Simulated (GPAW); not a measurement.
# CuI (Cmcm): the Cu K absorption edge, part 2 of 3

Aim: the near-edge shape at the Cu K edge of CuI (Cmcm), and what the core hole does to it.

GPAW 26.7.0; X-ray absorption from dipole matrix elements to empty bands, plane-wave PAW LDA.

So far. Step 2 (The field without a hole): The mesh shows a gap of 0.86 eV, so the hole is first treated in a charged cell, without the excited electron. Step 3 (Spectrum without a core hole, Cu atom 3): Main maxima below 30 eV (height): 3.8 eV (1.22), 10.4 eV (1.39), 15.6 eV (1.37) and 22.6 eV (1.31). A K edge sees empty p states on the absorber.

## 5. Spectrum with FCH, Cu atom 3

The holes are 6.8 Å apart. In GPAW the data set carries the hole's charge, so charge=0 means a charged cell and charge=-1 a neutral one. The excited electron is left out and a uniform background balances the charge. After the field has converged, empty bands are computed with the density fixed and the dipole matrix elements are summed.

Contents of xas.py:

```python
import numpy as np
from ase import Atoms
from ase.parallel import parprint, paropen
from gpaw import GPAW, PW, FermiDirac, Mixer, MixerDif, setup_paths
from gpaw.test import gen
setup_paths.insert(0, '.')
gen('Cu', name='fch1s', xcname='LDA', corehole=(1, 0, 1), write_xml=True)
from gpaw.mpi import world
world.barrier()

atoms = Atoms('I4Cu4',
    cell=[[3.73316759, -3.71108637, 4.30699767],
     [3.73316759, 3.71108637, 4.30699767],
     [-3.73316759, 3.71108637, 4.30699767]],
    scaled_positions=[[0.85495732, 0.77004268, 0.625],
     [0.35495732, 0.77004268, 0.125],
     [0.64504268, 0.22995732, 0.875],
     [0.14504268, 0.22995732, 0.375],
     [0.20456117, 0.42043883, 0.625],
     [0.70456117, 0.42043883, 0.125],
     [0.29543883, 0.57956117, 0.875],
     [0.79543883, 0.57956117, 0.375]],
    pbc=True)
atoms.calc = calc = GPAW(legacy_gpaw=True, mode=PW(430), xc='LDA', setups={4: 'fch1s'},
    kpts={'size': (3, 3, 3), 'gamma': True}, occupations=FermiDirac(0.02),
    charge=0, mixer=Mixer(0.1, 5, 50), maxiter=150,
    convergence={'density': 0.0001}, txt='scf.txt')
energy = atoms.get_potential_energy() + calc.get_reference_energy()
ef = calc.get_fermi_level()
out = dict(energy=energy, fermi=ef, forces=atoms.get_forces().tolist())
parprint(f'all-electron energy {energy:.4f} eV, Fermi level {ef:.4f} eV')
ev = np.array([[calc.get_eigenvalues(k, s) for k in range(len(calc.get_ibz_k_points()))] for s in range(calc.get_number_of_spins())])
out['homo'], out['lumo'], out['counts'] = ev[ev < ef].max(), ev[ev > ef].min(), sorted(set((ev < ef).sum((0, 2)).tolist()))
out['filled'] = (ev[:, 0] < ef).sum(1).tolist()

from ase.units import Ha
from gpaw.xas import dipole_matrix_elements
nb = int(calc.get_number_of_electrons() / 2) + 145
top, nb = nb, nb + 8 + nb // 12
nscf = calc.fixed_density(kpts={'size': (3, 3, 3), 'gamma': True}, nbands=nb,
    convergence={'bands': top, 'eigenstates': 1e-5}, maxiter=60, txt='nscf.txt')
cell = atoms.cell.array
ops = [cell.T @ U.T @ np.linalg.inv(cell.T) for U in nscf.wfs.kd.symmetry.op_scc]
filled = [36]  # bands filled in the ground state, by spin
E = np.arange(-6, 34, 0.1)
fwhm = np.interp(E, [4, 25], [1.55, 3.5])
Y, X, zero, highest = 0, 0, 1e9, 1e9
for spin in range(nscf.get_number_of_spins()):
    wfs = nscf.wfs
    A = dipole_matrix_elements(wfs.setups[4])
    eps = np.zeros((wfs.kd.nibzkpts, nb))
    d = np.zeros((3, A.shape[1], wfs.kd.nibzkpts, nb), complex)
    for kpt in wfs.kpt_u:
        if kpt.s == spin and 4 in kpt.P_ani:
            eps[kpt.k] = kpt.eps_n * Ha
            d[:, :, kpt.k] = (kpt.weight * wfs.nspins / 2) ** 0.5 * np.inner(A, kpt.P_ani[4])
    world.sum(eps)
    world.sum(d)
    T = np.einsum('amkn,bmkn->abkn', d, d.conj()).real
    T = sum(np.einsum('ai,ijkn,bj->abkn', R, T, R) for R in ops) / len(ops)
    empty = np.ones_like(eps, bool) & (np.arange(nb) >= filled[spin])
    zero, highest = min(zero, eps[empty].min()), min(highest, eps[:, top - 1].min())
    lines = [(eps, T, empty)] if spin == 0 else lines + [(eps, T, empty)]
for eps, T, empty in lines:
    f = np.einsum('aakn->akn', T).reshape(3, -1)
    x = eps.ravel() - zero
    w = np.interp(x, E, fwhm) / 2.35482
    g = np.exp(-0.5 * ((E[:, None] - x) / w) ** 2) / (w * (2 * np.pi) ** 0.5)
    Y = Y + (f * empty.ravel()) @ g.T
    X = X + (f * ~empty.ravel()) @ g.T
out.update(E=E.round(2).tolist(), xas=Y.tolist(), xes=X.tolist(), zero=zero, valid=highest - zero, nk=len(eps), nb=nb)
for i in range(0, len(E), 10):
    parprint(f'{E[i]:7.2f}', *(f'{v:10.3e}' for v in Y[:, i]))
import json
with paropen('out.json', 'w') as f:
    json.dump(out, f)
```

The run is started by

```bash
$ OMP_NUM_THREADS=1 mpirun -n 4 gpaw python xas.py
```

Numbers of over 12 decimals in the logs are rounded to 6 here.

Log:

```text
Input parameters:
  convergence: {density: 0.0001}
  kpts: {gamma: True,
         size: (3, 3, 3)}
  maxiter: 150
  mixer: {backend: pulay,
          beta: 0.1,
          method: separate,
          nmaxold: 5,
          weight: 50}
  mode: {ecut: 430.0,
         name: pw}
  occupations: {fixmagmom: False,
                name: fermi-dirac,
                width: 0.02}
  setups: {4: fch1s}

Initialize ...

[... PAW data sets ...]

Reference energy: -944339.432359  # eV

Spin-paired calculation

[... convergence settings ...]
Symmetries present (total): 2
  [... symmetry matrices ...]

27 k-points: 3 x 3 x 3 Monkhorst-Pack grid
10 k-points in the irreducible part of the Brillouin zone
       k-points in crystal coordinates                weights
   0:     0.00000000    0.00000000    0.00000000          1/27
   1:     0.00000000    0.33333333    0.33333333          2/27
   2:     0.33333333   -0.33333333   -0.33333333          2/27
   3:     0.33333333   -0.33333333    0.33333333          4/27
   4:     0.33333333    0.00000000   -0.33333333          4/27
   5:     0.33333333    0.00000000    0.00000000          2/27
   6:     0.33333333    0.00000000    0.33333333          4/27
   7:     0.33333333    0.33333333   -0.33333333          2/27
   8:     0.33333333    0.33333333    0.00000000          4/27
   9:     0.33333333    0.33333333    0.33333333          2/27

Wave functions: Plane wave expansion
  Cutoff energy: 430.000 eV
  Number of coefficients (min, max): 4818, 4887
  Pulay-stress correction: 0.000000 eV/Ang^3 (de/decut=0.000000)
  Using FFTW library
  Wavefunction extrapolation:
    Improved wavefunction reuse through dual PAW basis

Occupation numbers: Fermi-Dirac:
  width: 0.0200  # eV

Eigensolver
   Davidson(niter=2)

Densities:
  Coarse grid: 35*35*35 grid
  Fine grid: 70*70*70 grid
  Total Charge: 1.000000

Density mixing:
  Method: separate
  Backend: pulay
  Linear mixing parameter: 0.1
  old densities: 5
  Width of damping distribution: 1.1
  Damping of long wavelength oscillations: 50

[... Hamiltonian set-up ...]
Number of atoms: 8
Number of atomic orbitals: 52
Number of bands in calculation: 48
Number of valence electrons: 72
Bands to converge: occupied

... initialized

Initializing position-dependent things.

Density initialized from atomic densities
Creating initial wave functions:
  48 bands from LCAO basis set

                  I
          Cu

        I        Cu

         Cu       I

                Cu
        I

Atomic positions and initial magnetic moments

Positions:
   0 I      3.733168    2.004303    9.690745    ( 0.0000,  0.0000,  0.0000)
   1 I      3.733168    2.004303    5.383747    ( 0.0000,  0.0000,  0.0000)
   2 I      0.000000    1.706783    7.537246    ( 0.0000,  0.0000,  0.0000)
   3 I      0.000000    1.706783    3.230248    ( 0.0000,  0.0000,  0.0000)
   4 Cu    -0.000000    3.120570    5.383747    ( 0.0000,  0.0000,  0.0000)
   5 Cu     3.733168   -0.590517    5.383747    ( 0.0000,  0.0000,  0.0000)
   6 Cu    -0.000000    4.301603    7.537246    ( 0.0000,  0.0000,  0.0000)
   7 Cu     3.733168    0.590517    7.537246    ( 0.0000,  0.0000,  0.0000)

Unit cell:
           periodic     x           y           z      points  spacing
  1. axis:    yes    3.733168   -3.711086    4.306998    35     0.1607
  2. axis:    yes    3.733168    3.711086    4.306998    35     0.1504
  3. axis:    yes   -3.733168    3.711086    4.306998    35     0.1612

  Lengths:   6.801392   6.801392   6.801392
  Angles:   66.580816 101.419024  66.136315

Effective grid spacing dv^(1/3) = 0.1772

iter:   1   -41.637822
iter:   2   -38.970633   -1.15  -1.16
iter:   3   -37.868090   -1.36  -1.28
iter:   4   -37.538763   -1.78  -1.48
iter:   5   -37.486875   -2.53  -1.78
iter:   6   -37.500519   -2.40  -1.92
iter:   7   -37.452604   -2.50  -2.43
iter:   8   -37.451709   -3.99  -2.88
iter:   9   -37.450768c  -4.00  -2.95
iter:  10   -37.450479c  -4.15  -3.16
iter:  11   -37.450227c  -4.78  -3.45
iter:  12   -37.450141c  -5.33  -3.60
iter:  13   -37.450139c  -5.66  -3.68
iter:  14   -37.450144c  -6.24  -3.85
iter:  15   -37.450134c  -6.50  -4.04c
iter:  16   -37.450130c  -6.86  -4.54c
iter:  17   -37.450128c  -7.12  -4.71c
iter:  18   -37.450128c  -7.69c -4.86c

Converged after 18 iterations.

Dipole moment: (-0.439040, 0.246992, -0.255929) |e|*Ang

Energy contributions relative to reference atoms: (reference = -944339.432359)

Kinetic:        -35.909955
Potential:      +15.626273
External:        +0.000000
XC:             -17.507923
Entropy (-ST):   -0.000000
Local:           +0.341478
SIC:             +0.000000
--------------------------
Free energy:    -37.450128
Extrapolated:   -37.450128

Showing only first 2 kpts
 Kpt  Band  Eigenvalues  Occupancy
  0    34      2.41832    2.00000
  0    35      3.23222    2.00000
  0    36      4.20051    0.00000
  0    37      5.07985    0.00000

  1    34      2.23340    2.00000
  1    35      2.52356    2.00000
  1    36      5.32310    0.00000
[...]
Fermi level: 3.77195

Gap: 0.968 eV
Transition (v -> c):
  (s=0, k=0, n=35, [0.00, 0.00, 0.00]) -> (s=0, k=0, n=36, [0.00, 0.00, 0.00])
No difference between direct/indirect transitions

Forces in eV/Ang:
  0 I     0.00000    0.01624    0.00000
  1 I     0.00000   -0.19905   -0.00000
  2 I     0.00000    0.09611    0.25459
  3 I     0.00000    0.09611   -0.25459
  4 Cu    0.00000   -0.32317    0.00000
  5 Cu    0.00000    0.13178   -0.00000
  6 Cu    0.00000    0.09098    0.12271
  7 Cu    0.00000    0.09098   -0.12271
Scalar-relativistic atomic LDA calculation for Cu (Copper, Z=29)
Core hole in 1s state (1s occupation: 1.0)
600 radial gridpoints.
|------------------------------------------------|
|------------------------------------------------|
[... the atom generator's iteration count ...]

Energy contributions:
-------------------------
Kinetic:    +1336.692400
XC:           -57.131451
Potential:  -2600.779951
-------------------------
Total:      -1321.219003

state      eigenvalue         ekin         rmax
-----------------------------------------------
1s^1.0 :  -337.058981   426.036309        0.034
2s^2.0 :   -41.859242    83.018235        0.193
2p^6.0 :   -37.118937    82.366106        0.153
3s^2.0 :    -4.941495    18.413630        0.596
3p^6.0 :    -3.402187    16.582998        0.594
3d^10.0:    -0.747943    11.230631        0.562
4s^1.0 :    -0.517664     1.791433        2.006
4p^0.0 :    -0.294182     1.077284        2.520
-----------------------------------------------
(units: Bohr and Hartree)

Generating PAW setup
Kinetic energy of the core from tauc = 1233.538363
Cutoffs:
rc(s)=2.200
rc(p)=2.200
rc(d)=2.000
rc(vbar)=1.800
rc(comp)=2.000
rc(nct)=2.200

Kinetic energy of the core states: 1222.594660
Charge: 1.0
Core electrons: 17.0
Valence electrons: 11.0
Pseudo-core charge: 0.267927
Shape function alpha=2.500
Pseudo-electron charge 3.306954
state    eigenvalue         norm
--------------------------------
4s(1) :    -0.517664     1.110086
*s    :     0.482336
4p(0) :    -0.294182     1.012069
*p    :     0.705818
3d(10):    -0.747943     0.192894
*d    :     0.252057
--------------------------------

Diagonalizing with gridspacing h=0.050

state   all-electron     PAW
-------------------------------
4s:      -0.517664    -0.517809
4p:      -0.294182    -0.294289
3d:      -0.747943    -0.748405
*f:                   -0.018700
-------------------------------
all-electron energy -944376.8825 eV, Fermi level 3.7720 eV
[...]
31.00  1.861e-07  1.712e-07  1.582e-07
  32.00  1.742e-07  1.468e-07  1.468e-07
  33.00  1.628e-07  1.352e-07  1.479e-07
```

Run time: 91 s. Hardware: 4 MPI ranks of Arm Neoverse V2, shared host; peak memory 0.32 GiB.

The Cu K spectrum, Cu atom 3, full core hole (charged cell) (energy from the lowest empty level; intensity scaled to a mean of 1 over the first 20 eV; polarised curves are means over the symmetry-equivalent atoms):

```tsv
E (eV)	isotropic	ε ∥ x	ε ∥ y	ε ∥ z
-2.0	0.00	0.00	0.00	0.00
-1.0	0.00	0.00	0.00	0.00
0.0	0.04	0.09	0.02	0.02
1.0	0.49	1.09	0.15	0.23
2.0	1.21	2.63	0.43	0.57
3.0	1.25	1.91	0.89	0.96
4.0	1.32	1.01	1.48	1.47
5.0	0.99	0.66	1.40	0.90
6.0	0.93	0.68	1.35	0.76
7.0	1.12	0.97	1.47	0.91
8.0	1.05	1.01	1.14	1.02
9.0	1.01	0.97	0.98	1.09
10.0	1.14	0.99	1.10	1.34
11.0	1.13	1.01	1.06	1.31
12.0	0.99	1.03	0.87	1.06
13.0	0.95	0.94	0.92	0.99
14.0	0.98	0.86	1.05	1.02
15.0	0.99	0.88	1.09	1.00
16.0	1.02	1.00	1.07	0.98
17.0	1.02	1.11	1.00	0.95
18.0	0.97	1.09	0.88	0.95
19.0	0.88	0.93	0.77	0.95
20.0	0.83	0.81	0.74	0.93
21.0	0.90	0.87	0.83	1.01
22.0	1.04	1.02	0.98	1.12
23.0	1.07	1.07	1.03	1.10
24.0	0.95	0.98	0.95	0.94
25.0	0.81	0.82	0.82	0.78
26.0	0.74	0.73	0.75	0.74
27.0	0.78	0.74	0.79	0.81
28.0	0.89	0.86	0.90	0.92
29.0	0.99	0.99	1.01	0.97
30.0	1.01	1.05	1.04	0.95
31.0	0.95	1.02	0.94	0.87
32.0	0.86	0.96	0.81	0.81
```

Main maxima below 30 eV (height): 3.8 eV (1.33), 7.2 eV (1.13), 10.4 eV (1.16), 16.6 eV (1.02), 22.6 eV (1.08) and 29.8 eV (1.02). 

The hole costs E(hole) − E(ground) = 8987.78 eV, and the lowest empty level of the hole cell on the spectrum's mesh lies at 4.20 eV, which puts the zero at 8991.98 eV. One term is added: -29.79 eV, since the hole is spin-paired here and a spin-polarised one costs that much less in the free atom (computed apart). The photon energy is then 8962.19 eV. The tabulated edge of the element is 8979 eV. The functional and the charged cell's background leave an error in such absolute values: in the free atom LDA prices this hole 18.3 eV below PBE (computed apart), and PBE is itself good to a few eV.

## 6. Reference energy of the cell

The cell and mesh change for the next run, so it gets a reference energy of its own.

Contents of scf.py:

```python
import numpy as np
from ase import Atoms
from ase.parallel import parprint, paropen
from gpaw import GPAW, PW, FermiDirac, Mixer, MixerDif, setup_paths
from gpaw.test import gen
setup_paths.insert(0, '.')
gen('Cu', name='nch1s', xcname='LDA', corehole=(1, 0, 0), write_xml=True)
from gpaw.mpi import world
world.barrier()

atoms = Atoms('I2Cu2',
    cell=[[0, 0, 4.30699767],
     [3.73316759, -3.71108637, 0],
     [3.73316759, 3.71108637, 0]],
    scaled_positions=[[0.25, 0.22995732, 0.77004268],
     [0.75, 0.77004268, 0.22995732],
     [0.25, 0.57956117, 0.42043883],
     [0.75, 0.42043883, 0.57956117]],
    pbc=True)
atoms.calc = calc = GPAW(legacy_gpaw=True, mode=PW(430), xc='LDA', setups={2: 'nch1s'},
    kpts={'size': (4, 3, 3), 'gamma': True}, occupations=FermiDirac(0.02),
    charge=0, mixer=Mixer(0.1, 5, 50), maxiter=150,
    convergence={'density': 0.0001}, txt='scf.txt')
energy = atoms.get_potential_energy() + calc.get_reference_energy()
ef = calc.get_fermi_level()
out = dict(energy=energy, fermi=ef, forces=atoms.get_forces().tolist())
parprint(f'all-electron energy {energy:.4f} eV, Fermi level {ef:.4f} eV')
ev = np.array([[calc.get_eigenvalues(k, s) for k in range(len(calc.get_ibz_k_points()))] for s in range(calc.get_number_of_spins())])
out['homo'], out['lumo'], out['counts'] = ev[ev < ef].max(), ev[ev > ef].min(), sorted(set((ev < ef).sum((0, 2)).tolist()))
out['filled'] = (ev[:, 0] < ef).sum(1).tolist()
import json
with paropen('out.json', 'w') as f:
    json.dump(out, f)
```

The run is started by

```bash
$ OMP_NUM_THREADS=1 mpirun -n 4 gpaw python scf.py
```

Log:

```text
Input parameters:
  convergence: {density: 0.0001}
  kpts: {gamma: True,
         size: (4, 3, 3)}
  maxiter: 150
  mixer: {backend: pulay,
          beta: 0.1,
          method: separate,
          nmaxold: 5,
          weight: 50}
  mode: {ecut: 430.0,
         name: pw}
  occupations: {fixmagmom: False,
                name: fermi-dirac,
                width: 0.02}
  setups: {2: nch1s}

Initialize ...

[...]
*s    :     0.821514
4p(0) :    -0.028757     1.001617
*p    :     0.971243
3d(10):    -0.195673     0.277238
*d    :     0.804327
--------------------------------

Diagonalizing with gridspacing h=0.050

state   all-electron     PAW
-------------------------------
4s:      -0.178486    -0.178572
4p:      -0.028757    -0.028678
3d:      -0.195673    -0.196155
*f:                    0.071609
-------------------------------
all-electron energy -476682.3165 eV, Fermi level 3.9494 eV
[key lines of the parts left out:]
Converged after 15 iterations.
Dipole moment: (-0.000000, 0.000000, 0.000000) |e|*Ang
Free energy:    -13.151959
Fermi level: 3.94942
```

It took 8.6 s on 4 MPI ranks; peak memory 0.18 GiB.

## 7. Spectrum with FCH, Cu atom 3

A smaller cell brings the holes closer; here they are 4.3 Å apart.

Changed against the first core-hole run: supercell atoms from 8 to 4; the field's mesh follows (3×3×3 to 4×3×3).

Edit xas.py of step 5 so:

```diff
@@ -10,17 +10,13 @@
 
-atoms = Atoms('I4Cu4',
-    cell=[[3.73316759, -3.71108637, 4.30699767],
-     [3.73316759, 3.71108637, 4.30699767],
-     [-3.73316759, 3.71108637, 4.30699767]],
-    scaled_positions=[[0.85495732, 0.77004268, 0.625],
-     [0.35495732, 0.77004268, 0.125],
-     [0.64504268, 0.22995732, 0.875],
-     [0.14504268, 0.22995732, 0.375],
-     [0.20456117, 0.42043883, 0.625],
-     [0.70456117, 0.42043883, 0.125],
-     [0.29543883, 0.57956117, 0.875],
-     [0.79543883, 0.57956117, 0.375]],
+atoms = Atoms('I2Cu2',
+    cell=[[0, 0, 4.30699767],
+     [3.73316759, -3.71108637, 0],
+     [3.73316759, 3.71108637, 0]],
+    scaled_positions=[[0.25, 0.22995732, 0.77004268],
+     [0.75, 0.77004268, 0.22995732],
+     [0.25, 0.57956117, 0.42043883],
+     [0.75, 0.42043883, 0.57956117]],
     pbc=True)
-atoms.calc = calc = GPAW(legacy_gpaw=True, mode=PW(430), xc='LDA', setups={4: 'fch1s'},
-    kpts={'size': (3, 3, 3), 'gamma': True}, occupations=FermiDirac(0.02),
+atoms.calc = calc = GPAW(legacy_gpaw=True, mode=PW(430), xc='LDA', setups={2: 'fch1s'},
+    kpts={'size': (4, 3, 3), 'gamma': True}, occupations=FermiDirac(0.02),
     charge=0, mixer=Mixer(0.1, 5, 50), maxiter=150,
@@ -37,5 +33,5 @@
 from gpaw.xas import dipole_matrix_elements
-nb = int(calc.get_number_of_electrons() / 2) + 145
+nb = int(calc.get_number_of_electrons() / 2) + 74
 top, nb = nb, nb + 8 + nb // 12
-nscf = calc.fixed_density(kpts={'size': (3, 3, 3), 'gamma': True}, nbands=nb,
+nscf = calc.fixed_density(kpts={'size': (4, 3, 3), 'gamma': True}, nbands=nb,
     convergence={'bands': top, 'eigenstates': 1e-5}, maxiter=60, txt='nscf.txt')
@@ -43,3 +39,3 @@
 ops = [cell.T @ U.T @ np.linalg.inv(cell.T) for U in nscf.wfs.kd.symmetry.op_scc]
-filled = [36]  # bands filled in the ground state, by spin
+filled = [18]  # bands filled in the ground state, by spin
 E = np.arange(-6, 34, 0.1)
@@ -49,3 +45,3 @@
     wfs = nscf.wfs
-    A = dipole_matrix_elements(wfs.setups[4])
+    A = dipole_matrix_elements(wfs.setups[2])
     eps = np.zeros((wfs.kd.nibzkpts, nb))
@@ -53,5 +49,5 @@
     for kpt in wfs.kpt_u:
-        if kpt.s == spin and 4 in kpt.P_ani:
+        if kpt.s == spin and 2 in kpt.P_ani:
             eps[kpt.k] = kpt.eps_n * Ha
-            d[:, :, kpt.k] = (kpt.weight * wfs.nspins / 2) ** 0.5 * np.inner(A, kpt.P_ani[4])
+            d[:, :, kpt.k] = (kpt.weight * wfs.nspins / 2) ** 0.5 * np.inner(A, kpt.P_ani[2])
     world.sum(eps)
```

The run is started by

```bash
$ OMP_NUM_THREADS=1 mpirun -n 4 gpaw python xas.py
```

Log:

```text
Input parameters:
  convergence: {density: 0.0001}
  kpts: {gamma: True,
         size: (4, 3, 3)}
  maxiter: 150
  mixer: {backend: pulay,
          beta: 0.1,
          method: separate,
          nmaxold: 5,
          weight: 50}
  mode: {ecut: 430.0,
         name: pw}
  occupations: {fixmagmom: False,
                name: fermi-dirac,
                width: 0.02}
  setups: {2: fch1s}

Initialize ...

[...]
*d    :     0.252057
--------------------------------

Diagonalizing with gridspacing h=0.050

state   all-electron     PAW
-------------------------------
4s:      -0.517664    -0.517809
4p:      -0.294182    -0.294289
3d:      -0.747943    -0.748405
*f:                   -0.018700
-------------------------------
all-electron energy -467694.6051 eV, Fermi level 3.5176 eV
[...]
32.00  1.789e-07  1.614e-07  1.669e-07
  33.00  1.720e-07  1.524e-07  1.527e-07
[key lines of the parts left out:]
Converged after 20 iterations.
Dipole moment: (-0.000000, -0.195838, -0.318725) |e|*Ang
Free energy:    -24.337266
Fermi level: 3.51763
```

Run time: 24 s. Hardware: 4 MPI ranks; peak memory 0.24 GiB; 97 s of CPU time.

These settings depart from the first run's and aren't meant as converged.

The scaled spectrum changes by 14 % r.m.s. The highest intensity below 24 eV goes from 3.8 eV (1.33) to 3.6 eV (1.56).

```tsv
E (eV)	first run	this run
-2.0	0.00	0.00
-0.5	0.01	0.01
1.0	0.49	0.30
2.5	1.26	1.22
4.0	1.32	1.50
5.5	0.90	0.88
7.0	1.12	1.02
8.5	1.01	1.13
10.0	1.14	1.33
11.5	1.06	0.94
13.0	0.95	0.78
14.5	0.98	1.14
16.0	1.02	1.24
17.5	1.00	0.93
19.0	0.88	0.73
20.5	0.85	0.89
22.0	1.04	1.19
23.5	1.02	1.10
25.0	0.81	0.78
26.5	0.75	0.71
28.0	0.89	0.86
29.5	1.01	1.03
31.0	0.95	1.02
```

[end of part 2 of 3]

[Banner, clock and machine lines of the logs are left out without a mark of their own.]

[Logs are printed without paths, hosts, clocks, repeated set-up lines and the standing remarks that a program may print on its own settings, such as how far it seeks lower states.]

[Hosts, paths, dates, database ids (printed as entryN), source tags and the programs' standing remarks are cut or masked in the printed files.]

[Lists of maxima count a maximum above −3 eV only where it reaches 4 % of the highest in the window and stands out from its surroundings by 2 % of it (1.5 % where it reaches 55 %); shoulders and weaker maxima are passed over, and of the rest the first, up to two pre-edge ones and the few strongest are named.]
